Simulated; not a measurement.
## Sb_N (−1) in a 54-atom cell of AlN (F-43m)

Aim: the structure, spin and electronic states of Sb_N in AlN (F-43m) with charge −1. The model is a cell of 54 host atoms with 1 N taken out and 1 Sb put in.

Method: plane-wave PAW DFT, r2SCAN; relaxation and single points of a defect supercell at fixed charge in a uniform background.

## Step 1: Starting point

The cell holds 54 atoms: 27 Al, 26 N and 1 Sb. Cell: a = 9.269 Å, b = 9.269 Å, c = 9.269 Å, α = 60.0°, β = 60.0°, γ = 60.0°. It derives from AlN (space group F-43m). Nearest the centre at fractional (0.417, 0.417, 0.417): Sb28 at 0.00 Å, Al29 at 1.89 Å, Al33 at 1.89 Å, Al45 at 1.89 Å, Al27 at 1.89 Å, N44 at 3.09 Å, N34 at 3.09 Å, N32 at 3.09 Å. The cell carries charge −1.

Structure file:

```xyz
54
Lattice="0.0000 6.5542 6.5542 6.5542 0.0000 6.5542 6.5542 6.5542 0.0000" Properties=species:S:1:pos:R:3 pbc="T T T"
Al    0.0000    0.0000    0.0000
N     1.0924    1.0924    1.0924
Al    2.1847    2.1847    0.0000
N     3.2771    3.2771    1.0924
Al    4.3695    4.3695    0.0000
N     5.4618    5.4618    1.0924
Al    2.1847    0.0000    2.1847
N     3.2771    1.0924    3.2771
Al    4.3695    2.1847    2.1847
N     5.4618    3.2771    3.2771
Al    6.5542    4.3695    2.1847
N     7.6466    5.4618    3.2771
Al    4.3695    0.0000    4.3695
N     5.4618    1.0924    5.4618
Al    6.5542    2.1847    4.3695
N     7.6466    3.2771    5.4618
Al    8.7389    4.3695    4.3695
N     9.8313    5.4618    5.4618
Al    0.0000    2.1847    2.1847
N     1.0924    3.2771    3.2771
Al    2.1847    4.3695    2.1847
N     3.2771    5.4618    3.2771
Al    4.3695    6.5542    2.1847
N     5.4618    7.6466    3.2771
Al    2.1847    2.1847    4.3695
N     3.2771    3.2771    5.4618
Al    4.3695    4.3695    4.3695
Sb    5.4618    5.4618    5.4618
Al    6.5542    6.5542    4.3695
N     7.6466    7.6466    5.4618
Al    4.3695    2.1847    6.5542
N     5.4618    3.2771    7.6466
Al    6.5542    4.3695    6.5542
N     7.6466    5.4618    7.6466
Al    8.7389    6.5542    6.5542
N     9.8313    7.6466    7.6466
Al    0.0000    4.3695    4.3695
N     1.0924    5.4618    5.4618
Al    2.1847    6.5542    4.3695
N     3.2771    7.6466    5.4618
Al    4.3695    8.7389    4.3695
N     5.4618    9.8313    5.4618
Al    2.1847    4.3695    6.5542
N     3.2771    5.4618    7.6466
Al    4.3695    6.5542    6.5542
N     5.4618    7.6466    7.6466
Al    6.5542    8.7389    6.5542
N     7.6466    9.8313    7.6466
Al    4.3695    4.3695    8.7389
N     5.4618    5.4618    9.8313
Al    6.5542    6.5542    8.7389
N     7.6466    7.6466    9.8313
Al    8.7389    8.7389    8.7389
N     9.8313    9.8313    9.8313
```

Screening for the image-charge correction: ε∞ = 4.64, ε0 = 8.51, computed on the host (DFPT, PBEsol, on the r2SCAN cell), and a cell off the functional's own equilibrium shifts the ionic part.

The cell's shortest repeat is 9.3 Å.

The run is spin-polarised, with the moment locked to 1 μB.

## Step 2: Geometry, r2SCAN

Random displacements of about 0.05 Å break the site symmetry at the start, so that the relaxation can reach a distorted minimum if there is one. Forces are taken at one point at (¼, ¼, ¼). The cell holds 1 electron more than the neutral one, with a uniform background that keeps it neutral on the whole. The electron count is odd, so at least one spin is unpaired; this run locks the moment at 1 μB.

The input, qm1_M1.relax/input.yaml:

```yaml
crystal:
  lattice:
    - [0.0, 6.55418986, 6.55418986]
    - [6.55418986, 0.0, 6.55418986]
    - [6.55418986, 6.55418986, 0.0]
  atoms:
    - { symbol: Al, position: [0.0, 0.0, 0.0] }
    - { symbol: "N", position: [0.08333333, 0.08333333, 0.08333333] }
    - { symbol: Al, position: [0.0, 0.0, 0.33333333] }
    - { symbol: "N", position: [0.08333333, 0.08333333, 0.41666667] }
    - { symbol: Al, position: [0.0, 0.0, 0.66666667] }
    - { symbol: "N", position: [0.08333333, 0.08333333, 0.75] }
    - { symbol: Al, position: [0.0, 0.33333333, 0.0] }
    - { symbol: "N", position: [0.08333333, 0.41666667, 0.08333333] }
    - { symbol: Al, position: [0.0, 0.33333333, 0.33333333] }
    - { symbol: "N", position: [0.08333333, 0.41666667, 0.41666667] }
    - { symbol: Al, position: [0.0, 0.33333333, 0.66666667] }
    - { symbol: "N", position: [0.08333333, 0.41666667, 0.75] }
    - { symbol: Al, position: [0.0, 0.66666667, 0.0] }
    - { symbol: "N", position: [0.08333333, 0.75, 0.08333333] }
    - { symbol: Al, position: [0.0, 0.66666667, 0.33333333] }
    - { symbol: "N", position: [0.08333333, 0.75, 0.41666667] }
    - { symbol: Al, position: [0.0, 0.66666667, 0.66666667] }
    - { symbol: "N", position: [0.08333333, 0.75, 0.75] }
    - { symbol: Al, position: [0.33333333, 0.0, 0.0] }
    - { symbol: "N", position: [0.41666667, 0.08333333, 0.08333333] }
    - { symbol: Al, position: [0.33333333, 0.0, 0.33333333] }
    - { symbol: "N", position: [0.41666667, 0.08333333, 0.41666667] }
    - { symbol: Al, position: [0.33333333, 0.0, 0.66666667] }
    - { symbol: "N", position: [0.41666667, 0.08333333, 0.75] }
    - { symbol: Al, position: [0.33333333, 0.33333333, 0.0] }
    - { symbol: "N", position: [0.41666667, 0.41666667, 0.08333333] }
    - { symbol: Al, position: [0.33333333, 0.33333333, 0.33333333] }
    - { symbol: Sb, position: [0.41666667, 0.41666667, 0.41666667] }
    - { symbol: Al, position: [0.33333333, 0.33333333, 0.66666667] }
    - { symbol: "N", position: [0.41666667, 0.41666667, 0.75] }
    - { symbol: Al, position: [0.33333333, 0.66666667, 0.0] }
    - { symbol: "N", position: [0.41666667, 0.75, 0.08333333] }
    - { symbol: Al, position: [0.33333333, 0.66666667, 0.33333333] }
    - { symbol: "N", position: [0.41666667, 0.75, 0.41666667] }
    - { symbol: Al, position: [0.33333333, 0.66666667, 0.66666667] }
    - { symbol: "N", position: [0.41666667, 0.75, 0.75] }
    - { symbol: Al, position: [0.66666667, 0.0, 0.0] }
    - { symbol: "N", position: [0.75, 0.08333333, 0.08333333] }
    - { symbol: Al, position: [0.66666667, 0.0, 0.33333333] }
    - { symbol: "N", position: [0.75, 0.08333333, 0.41666667] }
    - { symbol: Al, position: [0.66666667, 0.0, 0.66666667] }
    - { symbol: "N", position: [0.75, 0.08333333, 0.75] }
    - { symbol: Al, position: [0.66666667, 0.33333333, 0.0] }
    - { symbol: "N", position: [0.75, 0.41666667, 0.08333333] }
    - { symbol: Al, position: [0.66666667, 0.33333333, 0.33333333] }
    - { symbol: "N", position: [0.75, 0.41666667, 0.41666667] }
    - { symbol: Al, position: [0.66666667, 0.33333333, 0.66666667] }
    - { symbol: "N", position: [0.75, 0.41666667, 0.75] }
    - { symbol: Al, position: [0.66666667, 0.66666667, 0.0] }
    - { symbol: "N", position: [0.75, 0.75, 0.08333333] }
    - { symbol: Al, position: [0.66666667, 0.66666667, 0.33333333] }
    - { symbol: "N", position: [0.75, 0.75, 0.41666667] }
    - { symbol: Al, position: [0.66666667, 0.66666667, 0.66666667] }
    - { symbol: "N", position: [0.75, 0.75, 0.75] }
  host:
    repeats: [3, 3, 3]
    atoms:
      - { symbol: Al, position: [0.0, 0.0, 0.0] }
      - { symbol: "N", position: [0.25, 0.25, 0.25] }
total_charge: -1
basis:
  ecutwfc: 500
  xc_grid: 2
hamiltonian:
  xc: r2scan
  pseudopotentials: { kind: paw, paw: { folder: soft_1 } }
kpoints:
  mp_grid: { grid: [1, 1, 1], shift: [0.25, 0.25, 0.25] }
magnetization:
  spin_polarized: true
  initial_magnetization: 1
  spin_locking: { lock_magnetization: hard }
scf:
  occupations: { method: fixed }
  max_iter: 80
output:
  forces: true
  charged_corrections:
    epsilon: 4.64
    static_epsilon: 8.51
    defect_position: [0.416667, 0.416667, 0.416667]
relax:
  f_tol: 0.02
  max_steps: 80
  random_displacement: { amplitude: 0.05, seed: 4595 }
checkpoint:
  write: "../qm1_M1.relax.run"
  compress: false
  write_wavefunctions: true
  write_every: 100000
```

Started as:

```bash
dft run input.yaml --threads 4 --pin off --max-ram 7536MiB --backend cpu --events-out ev --progress --plain --runs-dir out
```

Numbers of over 12 decimals in the logs are rounded to 6 here.

The program printed:

```text
[... repeated set-up lines and file paths are left out, and long positions are rounded to six places ...]
Warning: This run holds its total moment fixed (magnetization.spin_locking.lock_magnetization: hard) and mixes its density by anderson or broyden (scf.mixing.algorithm, typed or taken by auto). [...]
Engine: dft, aarch64-unknown-linux-gnu
Pseudopotentials: kind: paw
Pseudopotential: Al, paw, valence charge 3, recommended cutoff 500 eV (meta_gga), soft_1/Al.paw
Pseudopotential: N, paw, valence charge 5, recommended cutoff 500 eV (meta_gga), soft_1/N.paw
Pseudopotential: Sb, paw, valence charge 15, recommended cutoff 500 eV (meta_gga), soft_1/Sb.paw
Functional definition: r2SCAN
  parameter k0 = 0.174
  parameter k1 = 0.065
  parameter a1 = 4.9479
  exchange = r2scan_x(k0 = k0, k1 = k1, a1 = a1)
  correlation = r2scan_c
Crystal: 54 atoms, lattice volume = 563.102 Å³
Basis set: ecut = 500 eV, 14331 PW (Γ), exchange–correlation on 144×144×144 points (8 copies of the dense FFT grid, shifted against one another)
Bands: 168, of which v1, the nominal top of the filled ones, is band 114 counted from 1 (113 counted from 0)
Symmetry: 1 space group operations
k-points: 1
Non-local potential: Al, projectors of the file, l = 0: 2, l = 1: 2, l = 2: 1
Non-local potential: N, projectors of the file, l = 0: 2, l = 1: 2, l = 2: 1
Non-local potential: Sb, projectors of the file, l = 0: 2, l = 1: 2, l = 2: 2, l = 3: 1
PAW form: soft (Blöchl's): semilocal exchange-correlation on the pseudo side does not see the compensation charge
PAW frozen core: Al, regenerated for the run's functional (the file was generated under x = pbe(κ = 0.804, μ = 0.219515), c = pbe(β = 0.066725))
PAW frozen core: N, regenerated for the run's functional (the file was generated under x = pbe(κ = 0.804, μ = 0.219515), c = pbe(β = 0.066725))
PAW frozen core: Sb, regenerated for the run's functional (the file was generated under x = pbe(κ = 0.804, μ = 0.219515), c = pbe(β = 0.066725))
PAW one-centre angular grid: Al, 302 points (default); XC on 160 Gauss nodes
PAW one-centre angular grid: N, 302 points (default); XC on 160 Gauss nodes
PAW one-centre angular grid: Sb, 590 points (default); XC on 160 Gauss nodes
Initial density: superposition of atomic densities (chi_scale 0.1, normalization cell, long waves kept (reshape's long-wave potential 0.29 eV rms))
Starting moments: Σ|m| = 1 μB on 54 of 54 sites
Initial wavefunctions: pseudopotential atomic-orbital guess
Functional: x = r2scan, c = r2scan; τ floored in thin density (d = 2e-4 eV/Å³)
SCF iter   1: F=—  HF=-31165.345339 eV  |F-HF|=—  |Δ(HF+E_count)|=         —  Δρ=6.42e-2 (↑6.32e-2 ↓6.42e-2)  dr2=1.15e2  dr2_τ=3.45e0  dr2_m=3.48e-2  M=1.000 μB ∫|m|=1.003 μB  β_m=1.20  ethr=3.10e-3  ⟨swp⟩=5.0  Hψ=1098  notcnv=0  defer=104
preconditioner: auto → Resta (q_TF=auto, 2.345 Å⁻¹)  ε∞=3.3  [insulator: Δε(μ)=0.191 eV  Ē_g=15.149 eV  n_scr=112 (ndim 8)  ℏωp=23.1 eV  f_vac=0.000  ε∞_Penn≈3.3]
spin=Collinear: Resta preconditioning applied to the charge; magnetization (m = ρ↑ − ρ↓) channel mixes plain (no charge-response kernel on spin).
SCF iter   2: F=—  HF=-31144.549118 eV  |F-HF|=—  |Δ(HF+E_count)|=    2.08e1  Δρ=3.42e-2 (↑3.41e-2 ↓3.42e-2)  dr2=3.37e1  dr2_τ=2.49e-1  dr2_m=1.66e-3  M=1.000 μB ∫|m|=1.119 μB  β_m=1.20  ethr=3.10e-3  ⟨swp⟩=3.0  Hψ=582  notcnv=0  defer=105  κ⁻¹=1.0e0(r=1)
SCF iter   3: F=—  HF=-31140.899069 eV  |F-HF|=—  |Δ(HF+E_count)|=    3.65e0  Δρ=1.75e-2 (↑1.75e-2 ↓1.74e-2)  dr2=4.71e0  dr2_τ=4.45e-2  dr2_m=1.33e-3  M=1.000 μB ∫|m|=1.209 μB  β_m=1.20  ethr=3.10e-3  ⟨swp⟩=3.5  Hψ=523  notcnv=0  defer=105  κ⁻¹=6.7e-2(r=2)
SCF iter   4: F=—  HF=-31141.280035 eV  |F-HF|=—  |Δ(HF+E_count)|=   3.81e-1  Δρ=1.13e-2 (↑1.12e-2 ↓1.13e-2)  dr2=1.51e0  dr2_τ=2.07e-2  dr2_m=3.84e-4  M=1.000 μB ∫|m|=1.188 μB  β_m=1.20  ethr=2.07e-3  ⟨swp⟩=2.0  Hψ=305  notcnv=0  defer=103  κ⁻¹=8.2e-3(r=3)
SCF iter   5: F=—  HF=-31141.383758 eV  |F-HF|=—  |Δ(HF+E_count)|=   1.04e-1  Δρ=1.55e-3 (↑1.55e-3 ↓1.55e-3)  dr2=6.55e-2  dr2_τ=6.31e-4  dr2_m=2.72e-4  M=1.000 μB ∫|m|=1.153 μB  β_m=1.20  ethr=6.64e-4  ⟨swp⟩=3.0  Hψ=392  notcnv=0  defer=105  κ⁻¹=1.3e-4(r=4)
SCF iter   6: F=—  HF=-31141.388481 eV  |F-HF|=—  |Δ(HF+E_count)|=   4.72e-3  Δρ=6.79e-4 (↑6.79e-4 ↓6.47e-4)  dr2=6.99e-3  dr2_τ=1.23e-4  dr2_m=2.74e-4  M=1.000 μB ∫|m|=1.163 μB  β_m=1.20  ethr=2.88e-5  ⟨swp⟩=3.0  Hψ=469  notcnv=0  defer=105  κ⁻¹=7.3e-5(r=5)
SCF iter   7: F=—  HF=-31141.391645 eV  |F-HF|=—  |Δ(HF+E_count)|=   3.16e-3  Δρ=3.84e-4 (↑3.84e-4 ↓3.65e-4)  dr2=1.99e-3  dr2_τ=2.28e-5  dr2_m=2.13e-5  M=1.000 μB ∫|m|=1.160 μB  β_m=1.20  ethr=3.08e-6  ⟨swp⟩=2.0  Hψ=457  notcnv=0  defer=105  κ⁻¹=1.0e-5(r=6)
SCF iter   8: F=—  HF=-31141.392261 eV  |F-HF|=—  |Δ(HF+E_count)|=   6.16e-4  Δρ=2.34e-4 (↑2.32e-4 ↓2.34e-4)  dr2=8.05e-4  dr2_τ=9.50e-6  dr2_m=6.87e-6  M=1.000 μB ∫|m|=1.156 μB  β_m=1.20  ethr=8.79e-7  ⟨swp⟩=2.0  Hψ=408  notcnv=0  defer=105  κ⁻¹=4.4e-6(r=7)
SCF iter   9: F=—  HF=-31141.392517 eV  |F-HF|=—  |Δ(HF+E_count)|=   2.56e-4  Δρ=8.64e-5 (↑7.35e-5 ↓8.64e-5)  dr2=1.51e-4  dr2_τ=1.03e-6  dr2_m=1.50e-6  M=1.000 μB ∫|m|=1.155 μB  β_m=1.20  ethr=3.54e-7  ⟨swp⟩=2.0  Hψ=408  notcnv=0  defer=105  κ⁻¹=1.3e-6(r=8)
[...]
relax step  10: F+E_penalty+E_count = -31157.61870639 eV  Δ(F+E_penalty+E_count) = -5.538e-4 eV  max|allowed force component| = 2.031e-2 eV/Å  Δτ_max = 0.0045 Å  (6 SCF iters, dr2 threshold 7.18e-7 eV, accepted)
[...]
relax step  11: F+E_penalty+E_count = -31157.61876804 eV  Δ(F+E_penalty+E_count) = -6.165e-5 eV  max|allowed force component| = 5.048e-3 eV/Å  Δτ_max = 0.0018 Å  (6 SCF iters, accepted)
NSCF: frozen V_eff on 1 k-points
the band table was solved once a step of the walk had ended and its energy, with any forces and stress, was formed, with the checks that follow a solve (1869 applications of the Hamiltonian). They found nothing against the state; [...]
iter 1 solved again at ethr=5.29e-12 eV; its pass at ethr=3.10e-3 eV (dr2=1.20e-8 eV) is discarded
SCF iter   1: F=—  HF=-31157.618768 eV  |F-HF|=—  |Δ(HF+E_count)|=         —  Δρ=9.15e-7 (↑9.02e-7 ↓9.15e-7)  dr2=1.20e-8  dr2_τ=1.32e-10  dr2_m=2.09e-10  M=1.000 μB ∫|m|=1.105 μB  β_m=1.20  ethr=5.29e-12  ⟨swp⟩=1.0  Hψ=940  notcnv=0
SCF iter   2: F=-31157.618768 eV  HF=-31157.618768 eV  |F-HF|=2.86e-9  |Δ(HF+E_count)|=   2.67e-9  Δρ=6.37e-7 (↑6.37e-7 ↓6.36e-7)  dr2=6.06e-9  dr2_τ=5.43e-11  dr2_m=6.41e-12  M=1.000 μB ∫|m|=1.105 μB  ethr=5.29e-12  ⟨swp⟩=2.0  Hψ=571  notcnv=0
SCF 12 converged in 2 iterations: F = -31157.618768 eV  dr2 = 6.06e-9
NSCF: frozen V_eff on 1 k-points
the band table was solved once a step of the walk had ended and its energy, with any forces and stress, was formed, with the checks that follow a solve (1285 applications of the Hamiltonian). They found nothing against the state; [...]
SCF converged after 2 iterations
Stability not checked: this state was not tested for a lower state beside it, because the mixer in use, unlike msr1, does not test its closes by its own steps (another_mixer; see scf.mixing.algorithm and scf.lower_state_search)
Magnetization: 1.0000 μB (114.0000 up, 113.0000 down)
Absolute magnetization: 1.1103 μB (∫|ρ↑−ρ↓|, with the PAW one-centre terms)
Spin contamination: 0.0042 ħ² per cell (⟨S²⟩ above its minimum at these occupations)
Per-site moments (μB) at R_I (Å): [(8.707595893498258e-5, 0.780114), (0.00161914, 0.781920), (0.00134416, 0.749213), [... 51 left out ...]
Free energy (F): -31157.618768 eV
Harris-Foulkes:  -31157.618768 eV  (|F-HF|=2.86e-9)
Internal energy: -31157.618768 eV  (E = F + TS)
E sigma→0 (E₀):  -31157.618768 eV
Fermi energy:    10.475849 (↑ 10.475849, ↓ 9.248448) eV
--- Per-component energies (eV) ---
  E_band       = 261.524267
  E_kinetic    = 4359.851887
  E_local      = -7153.480794  (includes V_loc(G=0)·N_el)
  E_nonlocal   = 1546.661648
  E_hartree    = 2795.618052
  E_xc         = -2654.097577
  E_vxc        = -3224.997532  (∫ρ·V_xc dr)
  E_paw        = -20783.162317  (= ΣΔE_a)
  E_vpaw       = -1029.178371  (= ΣTr[D̂ρ^β])
  E_aug_tail   = -0.000050  (compensation charges beyond the density's cutoff)
  E_vtau       = 171.431088  (kinetic-family band-sum trace: ∫τ·v_τ [+ j·A + Jᵃ·Aᵃ] dr)
  E_ewald      = -9267.124071
  E_core_change = -1.885547  (= ΣΔE_core)
  E_smearing   = -0.000000  (= −TS)
  E_closure    = 0.000000  (closes the sum)
  E_deformation_potential = -17.808552  (in the stress; not in F)
  Σ components = -31157.618768   (vs F -31157.618768, Δ=0.00e0)
--- Forces (eV/Å), atoms counted from 1 ---
  atom   1  Al    -0.00017510    -0.00003957    -0.00041563
  atom   2  N     -0.00006709     0.00024943     0.00010516
  [... 13 atoms left out ...]
  atom  16  N      0.00156985    -0.00059789     0.00002860
  [... 10 atoms left out ...]
  atom  27  Al    -0.00295115    -0.00003327    -0.00202614
  atom  28  Sb    -0.00008746     0.00323348     0.00541155
  atom  29  Al    -0.00116814     0.00173380     0.00237649
  atom  30  N     -0.00068990     0.00055842     0.00028711
  [... 1 atom left out ...]
  atom  32  N     -0.00056721    -0.00125874     0.00241509
  atom  33  Al    -0.00040260     0.00414212    -0.00032635
  atom  34  N     -0.00018251     0.00091131     0.00063091
  [... 10 atoms left out ...]
  atom  45  Al     0.00210214     0.00153943    -0.00067265
  atom  46  N     -0.00045644     0.00096554     0.00018874
  [... 8 atoms left out ...]
  max |Σ_I F_I| component: 1.95e-2 eV/Å
--- Charged-cell corrections in eV (Makov–Payne, q = -1.000 e, ε = 8.510) ---
  F (periodic)     = -31157.618768  (uncorrected; the corrections below are reported, never added to it)
  E_corr1          = +0.295917  (monopole, q²α_M/2εL)
  F Makov-Payne    = -31157.322851  (F + E_corr1; no measured alignment; for a localised charge, not one spread in a band: unchecked)
  no potential alignment in this run, which stands beside a crystal: run the host's input off dft write-host-input, and read the two finished runs by dft place-levels (neither reads a slab, a wire or a sheet, whose cell leaves a vacuum)
--- Band table (eV) ---
  k-point 0 ↑: bands = ["-18.1903", "-18.1902", "-18.1844", "-18.1131", [... 160 left out ...] "18.8889", "18.9342", "18.9346", "19.2695"]
  k-point 0 ↓: bands = ["-18.1901", "-18.1901", "-18.1838", "-18.1131", [... 160 left out ...] "18.9113", "19.0191", "19.0196", "19.3107"]
--- Relaxed structure (11 steps of the walk, 10 accepted, 0 SCFs on fresh bases) ---
  F+E_penalty+E_count = -31157.61876804 eV   max|allowed force component| = 5.048e-3 eV/Å
  atoms:
    - { symbol: Al, position: [0.001429, -0.000934, -0.000666] }
    - { symbol: N, position: [0.085362, 0.083014, 0.083292] }
    [... 13 atoms left out ...]
    - { symbol: N, position: [0.076273, 0.758452, 0.416371] }
    [... 10 atoms left out ...]
    - { symbol: Al, position: [0.311601, 0.309327, 0.309604] }
    - { symbol: Sb, position: [0.414449, 0.412234, 0.412599] }
    - { symbol: Al, position: [0.319151, 0.316872, 0.717304] }
    - { symbol: N, position: [0.417928, 0.415643, 0.762217] }
    [... 1 atom left out ...]
    - { symbol: N, position: [0.418430, 0.758410, 0.074269] }
    - { symbol: Al, position: [0.319180, 0.716959, 0.317162] }
    - { symbol: N, position: [0.417941, 0.761902, 0.415922] }
    [... 10 atoms left out ...]
    - { symbol: Al, position: [0.719186, 0.316914, 0.317183] }
    - { symbol: N, position: [0.764134, 0.415676, 0.415940] }
    [... 8 atoms left out ...]
```

The job ended after 3.3 min (4 threads of Arm Neoverse V2, shared host; peak memory 1.9 GiB).

Relaxation path:

| step | energy less that of the first step (eV) | largest force component (eV/Å) |
| --- | --- | --- |
| 1 | 0.0000 | 13.1669 |
| 2 | -10.6671 | 5.6615 |
| 3 | -13.1322 | 6.8620 |
| 4 | -15.6487 | 1.9061 |
| 5 | -15.9668 | 0.5969 |
| 6 | -16.1386 | 0.4992 |
| 7 | -15.5658 | 2.0560 |
| 8 | -16.2192 | 0.1737 |
| 9 | -16.2256 | 0.0770 |
| 10 | -16.2261 | 0.0203 |
| 11 | -16.2262 | 0.0050 |

Relaxation step 7 was tried and not accepted.

The atoms that moved most (Å, from the sites as typed, ahead of the random displacement, the mean shift of all atoms taken out):

| atom | dx | dy | dz | length |
| --- | --- | --- | --- | --- |
| Al27 | -0.306 | -0.306 | -0.306 | 0.530 |
| Al29 | 0.231 | 0.231 | -0.207 | 0.387 |
| Al33 | 0.231 | -0.207 | 0.231 | 0.386 |
| Al45 | -0.206 | 0.230 | 0.231 | 0.386 |
| N30 | 0.081 | 0.080 | -0.004 | 0.114 |
| N34 | 0.080 | -0.004 | 0.080 | 0.114 |
| N46 | -0.004 | 0.080 | 0.080 | 0.113 |
| N10 | 0.063 | -0.064 | -0.064 | 0.110 |

The largest force component ends at 0.0050 eV/Å, within the tolerance of 0.02 eV/Å. The energy fell by 16.23 eV, counted from the randomly displaced start.

Neighbours of Sb28 at the end:

| atom | distance (Å) |
| --- | --- |
| Al29 | 2.308 |
| Al33 | 2.308 |
| Al45 | 2.308 |
| Al27 | 2.337 |
| N10 | 3.112 |
| N22 | 3.113 |
| N26 | 3.113 |
| N12 | 3.173 |
| N16 | 3.173 |
| N24 | 3.173 |
| N32 | 3.174 |
| N40 | 3.174 |
| N44 | 3.174 |

(Part 1 of 2 ends here.)

[Logs are printed without paths, hosts, clocks, repeated set-up lines and the standing remarks that a program may print on its own settings, such as how far it seeks lower states.]

[Hosts, paths, dates, database ids (printed as entryN), source tags and the programs' standing remarks are cut or masked in the printed files.]

[A defect's name tells the site on which it was built; relaxed atoms can leave that site.]

[For some hosts the program warned that the k-mesh of the response run may be too coarse for force constants and the static dielectric constant; such warnings are not shown here.]
